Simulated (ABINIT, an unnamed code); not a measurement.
**AlHO2 (Pnnm): G0W0 with ABINIT, start to end**

How does a plane-wave GW calculation on AlHO2 (Pnnm) run from the first input to the gap?

Method: LDA and many-body steps on it, plane waves, in ABINIT 10.8.3.

Report form: the programs' logs are mostly left out.

## 1. The structure

Symmetry: Pnnm, No. 58, orthorhombic system. Conventional cell: a = 4.186 Å, b = 4.734 Å, c = 2.863 Å, α = 90.00°, β = 90.00°, γ = 90.00°. Nearest to Al lie 6 O at 1.93 to 1.96 Å. H has 2 O at 1.21 Å nearest. Nearest to O lie 1 H at 1.21 Å and 3 Al at 1.93 to 1.96 Å. Farther neighbours and most contacts between anions are not listed.

The cell and positions are those that the Materials Project relaxed with its own functionals (PBE, PBE+U or r2SCAN), kept fixed.

## 2. Ground state

This step: ABINIT 10.8.3; DFT, LDA, plane waves, norm-conserving pseudopotentials.

The ground-state density comes first.

run.abi

```
acell 3*1.0 Angstrom
rprim 
  4.186247000000 0.000000000000 0.000000000000
  0.000000000000 4.734166000000 0.000000000000
  0.000000000000 0.000000000000 2.862746000000
ntypat 3
znucl 13 1 8
natom 8
typat 1 1 2 2 3 3 3 3
xred 
  0.500000000000 0.500000000000 0.500000000000
  0.000000000000 -0.000000000000 0.000000000000
  0.500000000000 -0.000000000000 0.500000000000
  0.000000000000 0.500000000000 0.000000000000
  0.739083000000 0.145168000000 0.500000000000
  0.260917000000 0.854832000000 0.500000000000
  0.760917000000 0.645168000000 0.000000000000
  0.239083000000 0.354832000000 0.000000000000
pp_dirpath "pseudos"
pseudos "Al.upf, H.upf, O.upf"
ecut 36
ngkpt 6 4 8
nshiftk 1
shiftk 0 0 0
kptopt 1
chksymbreak 0
nband 24
occopt 1
tolvrs 1e-10
nstep 60
prtwf 0
optforces 0
optstress 0
indata_prefix "in"
outdata_prefix "out"
tmpdata_prefix "tmp"
```

The run is started by

```bash
$ OMP_NUM_THREADS=1 mpirun -n 4 abinit run.abi > log
```

The job ended after 87 s (4 MPI ranks of Arm Neoverse N1, shared host; peak memory 0.37 GiB; 5.8 min of CPU time).

Numbers from this step:

| Property | Result |
| --- | --- |
| total energy | -1967.4607 eV |
| gap | 5.900 eV |
| k of the valence top | 0, 0, 0 |
| k of the conduction bottom | 0, 0, 0 |
| least direct gap | 5.900 eV |

The gap is direct, at Γ.

## 3. Bands along the symmetry lines

The cheap functional maps the bands first; the places of the edges decide which points the dearer methods must see.

run.abi

```
acell 3*1.0 Angstrom
rprim 
  4.186247000000 0.000000000000 0.000000000000
  0.000000000000 4.734166000000 0.000000000000
  0.000000000000 0.000000000000 2.862746000000
ntypat 3
znucl 13 1 8
natom 8
typat 1 1 2 2 3 3 3 3
xred 
  0.500000000000 0.500000000000 0.500000000000
  0.000000000000 -0.000000000000 0.000000000000
  0.500000000000 -0.000000000000 0.500000000000
  0.000000000000 0.500000000000 0.000000000000
  0.739083000000 0.145168000000 0.500000000000
  0.260917000000 0.854832000000 0.500000000000
  0.760917000000 0.645168000000 0.000000000000
  0.239083000000 0.354832000000 0.000000000000
pp_dirpath "pseudos"
pseudos "Al.upf, H.upf, O.upf"
ecut 36
iscf -2
irdden 1
kptopt 0
nkpt 52
kpt 
  0.00000000 0.00000000 0.00000000
  0.12500000 0.00000000 0.00000000
  0.25000000 0.00000000 0.00000000
  0.37500000 0.00000000 0.00000000
  0.50000000 0.00000000 0.00000000
  0.50000000 0.12500000 0.00000000
  0.50000000 0.25000000 0.00000000
  0.50000000 0.37500000 0.00000000
  0.50000000 0.50000000 0.00000000
  0.37500000 0.50000000 0.00000000
  0.25000000 0.50000000 0.00000000
  0.12500000 0.50000000 0.00000000
  0.00000000 0.50000000 0.00000000
  0.00000000 0.37500000 0.00000000
  0.00000000 0.25000000 0.00000000
  0.00000000 0.12500000 0.00000000
  0.00000000 0.00000000 0.00000000
  0.00000000 0.00000000 0.12500000
  0.00000000 0.00000000 0.25000000
  0.00000000 0.00000000 0.37500000
  0.00000000 0.00000000 0.50000000
  0.12500000 0.00000000 0.50000000
  0.25000000 0.00000000 0.50000000
  0.37500000 0.00000000 0.50000000
  0.50000000 0.00000000 0.50000000
  0.50000000 0.12500000 0.50000000
  0.50000000 0.25000000 0.50000000
  0.50000000 0.37500000 0.50000000
  0.50000000 0.50000000 0.50000000
  0.37500000 0.50000000 0.50000000
  0.25000000 0.50000000 0.50000000
  0.12500000 0.50000000 0.50000000
  0.00000000 0.50000000 0.50000000
  0.00000000 0.37500000 0.50000000
  0.00000000 0.25000000 0.50000000
  0.00000000 0.12500000 0.50000000
  0.00000000 0.00000000 0.50000000
  0.50000000 0.00000000 0.00000000
  0.50000000 0.00000000 0.12500000
  0.50000000 0.00000000 0.25000000
  0.50000000 0.00000000 0.37500000
  0.50000000 0.00000000 0.50000000
  0.00000000 0.50000000 0.00000000
  0.00000000 0.50000000 0.12500000
  0.00000000 0.50000000 0.25000000
  0.00000000 0.50000000 0.37500000
  0.00000000 0.50000000 0.50000000
  0.50000000 0.50000000 0.00000000
  0.50000000 0.50000000 0.12500000
  0.50000000 0.50000000 0.25000000
  0.50000000 0.50000000 0.37500000
  0.50000000 0.50000000 0.50000000
istwfk *1
nband 23
nbdbuf 2
tolwfr 1e-08
nstep 40
prtwf 0
prtvol 0
indata_prefix "in"
outdata_prefix "out"
tmpdata_prefix "tmp"
```

Elapsed: 51 s, on 4 MPI ranks; peak memory 0.32 GiB; 3.4 min of CPU time.

Numbers from this step:

```yaml
gap: 5.900 eV
k_of_the_valence_top: 0, 0, 0
k_of_the_conduction_bottom: 0, 0, 0
least_direct_gap: 5.900 eV
```

The gap is 5.900 eV, as in the run before at this level.

The electronic bands at the labelled points (eV, zero at the top of the highest filled band):

| point | band 13 | band 14 | band 15 | band 16 | band 17 | band 18 | band 19 | band 20 |
| --- | --- | --- | --- | --- | --- | --- | --- | --- |
| Γ | -0.94 | -0.61 | -0.05 | 0.00 | 5.90 | 8.74 | 8.99 | 10.52 |
| halfway | -1.03 | -0.96 | -0.66 | -0.27 | 6.91 | 8.92 | 9.15 | 9.18 |
| X | -0.86 | -0.86 | -0.80 | -0.80 | 8.26 | 8.26 | 8.96 | 8.96 |
| halfway | -0.97 | -0.97 | -0.89 | -0.89 | 8.67 | 8.67 | 9.23 | 9.23 |
| S | -1.31 | -1.31 | -0.94 | -0.94 | 9.22 | 9.22 | 9.44 | 9.44 |
| halfway | -0.88 | -0.88 | -0.68 | -0.68 | 8.53 | 8.53 | 10.73 | 10.73 |
| Y | -0.90 | -0.90 | -0.66 | -0.66 | 8.49 | 8.49 | 10.67 | 10.67 |
| halfway | -0.85 | -0.84 | -0.55 | -0.24 | 6.82 | 9.07 | 9.81 | 10.31 |
| Γ | -0.94 | -0.61 | -0.05 | 0.00 | 5.90 | 8.74 | 8.99 | 10.52 |
| halfway | -2.14 | -1.74 | -0.52 | -0.33 | 7.94 | 10.83 | 10.95 | 10.99 |
| Z | -2.24 | -2.24 | -1.12 | -1.12 | 10.37 | 10.37 | 11.10 | 11.10 |
| halfway | -2.31 | -2.31 | -0.63 | -0.63 | 10.54 | 10.54 | 11.19 | 11.19 |
| U | -1.53 | -1.53 | -0.58 | -0.58 | 10.57 | 10.57 | 11.13 | 11.13 |
| halfway | -1.54 | -1.54 | -0.74 | -0.74 | 9.85 | 9.85 | 10.64 | 10.64 |
| R | -1.88 | -1.88 | -0.92 | -0.92 | 9.32 | 9.32 | 10.14 | 10.14 |
| halfway | -1.47 | -1.47 | -0.67 | -0.67 | 8.93 | 8.93 | 10.15 | 10.15 |
| T | -1.74 | -1.74 | -0.58 | -0.58 | 9.65 | 9.65 | 9.94 | 9.94 |
| halfway | -1.78 | -1.78 | -0.93 | -0.93 | 10.14 | 10.14 | 10.68 | 10.68 |
| Z | -2.24 | -2.24 | -1.12 | -1.12 | 10.37 | 10.37 | 11.10 | 11.10 |
| jump to X | -0.86 | -0.86 | -0.80 | -0.80 | 8.26 | 8.26 | 8.96 | 8.96 |
| halfway | -1.34 | -1.34 | -0.65 | -0.65 | 9.63 | 9.63 | 10.67 | 10.67 |
| U | -1.53 | -1.53 | -0.58 | -0.58 | 10.57 | 10.57 | 11.13 | 11.13 |
| jump to Y | -0.90 | -0.90 | -0.66 | -0.66 | 8.49 | 8.49 | 10.67 | 10.67 |
| halfway | -1.51 | -1.51 | -0.71 | -0.71 | 9.52 | 9.52 | 11.13 | 11.13 |
| T | -1.74 | -1.74 | -0.58 | -0.58 | 9.65 | 9.65 | 9.94 | 9.94 |
| jump to S | -1.31 | -1.31 | -0.94 | -0.94 | 9.22 | 9.22 | 9.44 | 9.44 |

## 4. Empty states on the mesh, 2×2×4 mesh, 47 bands

The sums over transitions need many empty states on a uniform mesh; this step solves for them.

run.abi

```
acell 3*1.0 Angstrom
rprim 
  4.186247000000 0.000000000000 0.000000000000
  0.000000000000 4.734166000000 0.000000000000
  0.000000000000 0.000000000000 2.862746000000
ntypat 3
znucl 13 1 8
natom 8
typat 1 1 2 2 3 3 3 3
xred 
  0.500000000000 0.500000000000 0.500000000000
  0.000000000000 -0.000000000000 0.000000000000
  0.500000000000 -0.000000000000 0.500000000000
  0.000000000000 0.500000000000 0.000000000000
  0.739083000000 0.145168000000 0.500000000000
  0.260917000000 0.854832000000 0.500000000000
  0.760917000000 0.645168000000 0.000000000000
  0.239083000000 0.354832000000 0.000000000000
pp_dirpath "pseudos"
pseudos "Al.upf, H.upf, O.upf"
ecut 36
ngkpt 2 2 4
nshiftk 1
shiftk 0 0 0
kptopt 1
chksymbreak 0
iscf -2
irdden 1
istwfk *1
nband 47
nbdbuf 4
tolwfr 1e-09
nstep 60
prtvol 0
indata_prefix "in"
outdata_prefix "out"
tmpdata_prefix "tmp"
```

Run time: 23 s. Hardware: 4 MPI ranks; peak memory 0.29 GiB; 90 s of CPU time.

Numbers from this step:

```
gap                                                           : 5.900 eV
k of the valence top                                          : 0, 0, 0
k of the conduction bottom                                    : 0, 0, 0
least direct gap                                              : 5.900 eV
k points computed                                             : 12
lowest point of the top converged band, above the valence top : 28.30 eV
```

On this mesh the gap is 5.900 eV.

## 5. Screening, 2×2×4 mesh, 43 bands, screening to 98 eV

The RPA dielectric matrix is built and inverted for each q.

This step: RPA screening on LDA, plane waves, norm-conserving pseudopotentials.

Edit run.abi of step 4 so:

```diff
@@ -26,10 +26,11 @@
 chksymbreak 0
-iscf -2
-irdden 1
 istwfk *1
-nband 47
-nbdbuf 4
-tolwfr 1e-09
-nstep 60
-prtvol 0
+occopt 1
+irdwfk 1
+optdriver 3
+nband 43
+ecuteps 3.6
+inclvkb 2
+awtr 1
+symchi 1
 indata_prefix "in"
```

The job ended after 19 s (4 MPI ranks; peak memory 0.77 GiB).

This step gave:

| Quantity | Value |
| --- | --- |
| ε∞ with local fields, on this mesh, along the program's q direction | 3.082 |
| the same without local fields | 3.230 |
| plasma frequency | 27.89 eV |
| plane waves in the screening matrix | 125 |

Local fields lower ε∞ by 5 %. On a Γ-centred mesh this coarse the value itself is usually too large, while a short band sum pulls it down.

## 6. Self-energy, 2×2×4 mesh, 43 bands, screening to 98 eV

The self-energy is evaluated for the states that the input lists, and the levels follow from it, in one-shot runs by the linearised quasiparticle equation.

This step: G0W0 on LDA, plane waves, norm-conserving pseudopotentials.

Edit run.abi of step 5 so:

```diff
@@ -29,8 +29,15 @@
 irdwfk 1
-optdriver 3
+optdriver 4
 nband 43
+gwcalctyp 0
+ecutsigx 36
+symsigma 1
+nkptgw 1
+kptgw 
+  0.0000000000 0.0000000000 0.0000000000
+bdgw 
+  15 18
 ecuteps 3.6
-inclvkb 2
-awtr 1
-symchi 1
+irdscr 1
+ppmodel 1
 indata_prefix "in"
```

Run time: 4.8 s. Hardware: 4 MPI ranks; peak memory 0.3 GiB; 19 s of CPU time.

Numbers from this step:

| Property | Result |
| --- | --- |
| G0W0 gap on the points computed | 8.358 eV |
| starting gap on the mesh | 5.900 eV |
| k of the valence top | 0, 0, 0 |
| k of the conduction bottom | 0, 0, 0 |
| Z at the valence top | 0.819 |
| Z at the conduction bottom | 0.857 |
| least direct G0W0 gap on the computed points | 8.358 eV |

The gap on the mesh goes from 5.90 eV to 8.36 eV, a correction of +2.46 eV.

Limits: finite bands, cutoff and mesh; coarse k mesh. v1 is the top filled band, c1 the lowest empty one. Levels before and after the correction, in eV, zero at the valence-band top of each column:

|  | conduction bottom | valence top |
| --- | --- | --- |
| Kohn-Sham | 5.90 | 0.00 |
| G0W0 | 8.36 | 0.00 |

|  | level | energy (eV) |
| --- | --- | --- |
| Kohn-Sham | Γ v2 | -0.047 |
| Kohn-Sham | Γ v1 | 0.000 |
| Kohn-Sham | Γ c1 | 5.900 |
| Kohn-Sham | Γ c2 | 8.737 |
| G0W0 | Γ v2 | -0.092 |
| G0W0 | Γ v1 | 0.000 |
| G0W0 | Γ c1 | 8.358 |
| G0W0 | Γ c2 | 11.455 |

## 7. Where the time went

Times are wall times on 4 MPI ranks of Arm Neoverse N1, shared host, good to a factor of about two.

| step | time | share | memory (GiB) |
| --- | --- | --- | --- |
| ground state | 87 s | 47 % | 0.37 |
| bands along the symmetry lines | 51 s | 28 % | 0.32 |
| empty states on the mesh | 23 s | 12 % | 0.29 |
| screening | 19 s | 10 % | 0.77 |
| self-energy | 4.8 s | 3 % | 0.3 |

## 8. Summary of results

* LDA gap: 5.90 eV, direct
* G0W0 gap on the mesh: 8.36 eV
* GW settings: 2×2×4 mesh, 43 bands, screening to 98 eV, Godby-Needs plasmon pole
* known limits: not at the basis limit; coarse k mesh

In words: G0W0 moves the gap on the mesh from 5.90 eV to 8.36 eV (+2.46 eV), with Z of 0.82 and 0.86 at the edges. Local fields lower the RPA ε∞ on this mesh from 3.23 to 3.08; a Γ-centred mesh this coarse tends to raise both, most where the direct gap is narrow, while a short band sum lowers them. Only 1 of the mesh's irreducible points was corrected, so a valley elsewhere could overtake. The dearest step here is «ground state». Bands and cutoff are finite, so the gap is not at the basis limit. The miss can reach some tenths of an eV and take either sign; the mesh is an error of its own. In the G0W0 run levels were corrected at 1 k point alone, so a gap called «on the mesh» is the least over those, and an edge elsewhere would be missed. The 2×2×4 mesh is coarse for this cell, which bears on the long-range parts of exchange and screening.

[Paths, hosts, dates, memory and timing lines, banners, echoed tables and standing remarks are left out of the program output.]

[Logs are printed without paths, hosts, clocks, repeated set-up lines and the standing remarks that a program may print on its own settings, such as how far it seeks lower states.]

[Runs of the session that timed out or met a known fault of the program may be left out.]

[Hosts, paths, dates, database ids (printed as entryN), source tags and the programs' standing remarks are cut or masked in the printed files.]

[G0W0 gaps are taken among the corrected bands and points alone; a level outside them can change the order at an edge.]

[Where the unnamed code stands beside ABINIT at settings called matched, ABINIT's density can come from a denser mesh and the files from another edition; pairs whose starting gaps differed by over 0.03 eV were left out, so agreement reads better than it is.]
